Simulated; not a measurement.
The system is CrTe, space group P6_3/mmc.

```yaml
crystal:
  lattice:
    - [4.02081, 0.00000, 0.00000]
    - [-2.01040, 3.48212, 0.00000]
    - [0.00000, 0.00000, 6.27311]
  atoms:
    - { symbol: Cr, position: [0.00000, 0.00000, 0.00000] }
    - { symbol: Cr, position: [0.00000, 0.00000, 0.50000] }
    - { symbol: Te, position: [0.33333, 0.66667, 0.25000] }
    - { symbol: Te, position: [0.66667, 0.33333, 0.75000] }
```

Method: PBEsol with U = 3.5 eV on Cr d; plane-wave spin-polarised DFT, collinear, PAW, exchange couplings from one run's states; PAW set soft_1. Settings: cutoff 420 eV, 8×8×6 k-mesh, Fermi-Dirac occupations, smearing width 0.05 eV, search for lower states off, 8×8×6 mesh for the sums, bands up to c60, strain 0.01, strain kind isotropic, PAW set soft 1, starting moments 3.9 3.9 0 0 μB. The run is spin-polarised. Functional: PBEsol with U = 3.5 eV on Cr d. Couplings at constrained moments. The cell is a database entry; whether it is the phase that this substance takes at low temperature was not checked, so the results belong to this structure alone. The program's own search for lower states was off in the run that this rests on. This state has no gap, for one spin at least.

Adiabatic magnons with no anisotropy gap and no damping.

Q: What does the calculation give for the magnon branches?

Without anisotropy a common turn of all spins costs nothing, so the lowest branch starts at zero at Γ. It rises as q², as in a ferromagnet. On this path the spectrum ends at 165 meV (at K). No branch goes negative on this path.

Magnon branches along the path, in meV:

```csv
point,branch 1,branch 2
Γ,0.0,125.8
0.45 of the way,88.9,104.2
M,68.2,161.2
0.45 of the way,65.2,162.3
K,59.6,164.9
0.45 of the way,89.4,127.2
Γ,0.0,125.8
0.55 of the way,51.4,128.7
A,110.9,110.9
0.45 of the way,103.5,103.5
L,109.5,109.5
0.45 of the way,115.2,115.2
H,124.4,124.4
```

The magnon branches as a text plot (rows in meV):

```
  161.5 |          ***********
  154.6 |         *           *
  147.7 |        *
  140.9 |                      **
  134.0 |       *
  127.1 |**                      *     ******                   *
  120.2 |  *                         **      **               **
  113.4 |   ** *                    *          *           ***
  106.5 |     *                   **            ***********
   99.6 |      *                  *           *
   92.8 |                        *           *
   85.9 |     * *
   79.0 |        *             **  *
   72.1 |         **          *
   65.3 |    *      *****    *              *
   58.4 |                ****
   51.5 |                           *
   44.7 |
   37.8 |   *                              *
   30.9 |
   24.0 |                            **   *
   17.2 |  *
   10.3 |
    3.4 |**                            ***
         Γ          M      K            Γ     A           L     H
```

Cost of the run (SCF, exchange couplings and bands, PBEsol+U, spin-polarised, CrTe, 4 atoms, k-mesh 8×8×6, cutoff 420 eV): 72 s of wall time on 4 threads of AMD EPYC 9R45 (Zen 5), shared host.

[Logs and program files are shortened in this print: banners, set-up blocks, solver, clock and traceback lines can be left out without a mark of their own.]

[Logs are printed without paths, hosts, clocks, repeated set-up lines and the standing remarks that a program may print on its own settings, such as how far it seeks lower states.]

[Hosts, paths, dates, database ids (printed as entryN), source tags and the programs' standing remarks are cut or masked in the printed files.]

[Where a cell is said to come from a database of computed structures, the database is the Materials Project.]
